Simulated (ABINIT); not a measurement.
```cif
data_inse
_symmetry_space_group_name_H-M 'P6_3/mmc'
_symmetry_Int_Tables_number 194
_cell_length_a 3.9173
_cell_length_b 3.9173
_cell_length_c 16.3162
_cell_angle_alpha 90.000
_cell_angle_beta 90.000
_cell_angle_gamma 120.000
_cell_volume 216.83
loop_
_atom_site_label
_atom_site_type_symbol
_atom_site_symmetry_multiplicity
_atom_site_Wyckoff_symbol
_atom_site_fract_x
_atom_site_fract_y
_atom_site_fract_z
_atom_site_occupancy
In1 In 4 f 0.33333 0.66667 0.16828 1
Se1 Se 4 f 0.33333 0.66667 0.59245 1
_calc_subject 'InSe (P6_3/mmc): zone-centre phonons'
_calc_method 'DFT LDA, scalar-relativistic, plane waves, HGH norm-conserving pseudopotentials'
_calc_program 'ABINIT 10.8.3'
_calc_settings_of_one_run 'cutoff 20 Ha, 6×6×2 k-mesh, nonlocal form spherical harmonics, Gaussian occupations, smearing width 0.01 Ha, q point (0, 0, 0), tolvrs 1.00e-10'
_calc_notes 'The database entry behind the starting cell differs from later determinations by our own check (c about 1.7 % long). The program’s warnings: Pseudopotential file pspxc: 1, not equal TO input ixc: 7 
. A gap of 0.63 eV stands on the final mesh although smearing was kept, so ε∞, Born charges and the LO-TO term are missing. These are harmonic frequencies at zero temperature: anharmonic shifts and linewidths and thermal expansion are left out. The HGH files keep few electrons and have no core correction, which is cheap but rough for In. In a metal the frequencies hang on the k mesh and the smearing, most of all near Kohn anomalies.'
_calc_space_group_after_relaxation 'P6_3/mmc'
_calc_volume_per_atom '27.1 Å³'
_calc_gap_on_the_k_mesh '0.635 eV'
_calc_highest_optical_zone_centre_mode_no_lo_to_term '234.0 cm⁻¹'
_calc_lowest_optical_zone_centre_mode '16.8 cm⁻¹'
_calc_imaginary_optical_modes_at_the_zone_centre_no_q_mesh_in_this_session 'none'
```

Measured cost of this study's runs, whether or not they are used above (ABINIT, LDA, InSe, 8 atoms), on shared hosts:

| run | k-mesh | cutoff | hardware | wall time |
| --- | --- | --- | --- | --- |
| single point | 6×6×1 | 20 Ha | 7 MPI ranks of Arm Neoverse V1 | 8.9 s |
| relax cell and atoms | 6×6×2 | 26 Ha | 14 MPI ranks of Arm Neoverse V1 | 6.1 min |
| single point | 6×6×2 | 20 Ha | 14 MPI ranks of Arm Neoverse V1 | 12 s |
| zone-centre linear response | 6×6×2 | 20 Ha | 16 MPI ranks of Arm Neoverse V1 | 89 s |
| zone-centre analysis | 6×6×2 | 20 Ha | 1 thread of Arm Neoverse V1 | 0.51 s |

Each time is that of one step. Some steps read the files of earlier runs, which need not all be listed here.

[Host names and launcher messages were left out of these logs when they were recorded.]

[Logs are printed without paths, hosts, clocks, repeated set-up lines and the standing remarks that a program may print on its own settings, such as how far it seeks lower states.]

[Hosts, paths, dates, database ids (printed as entryN), source tags and the programs' standing remarks are cut or masked in the printed files.]
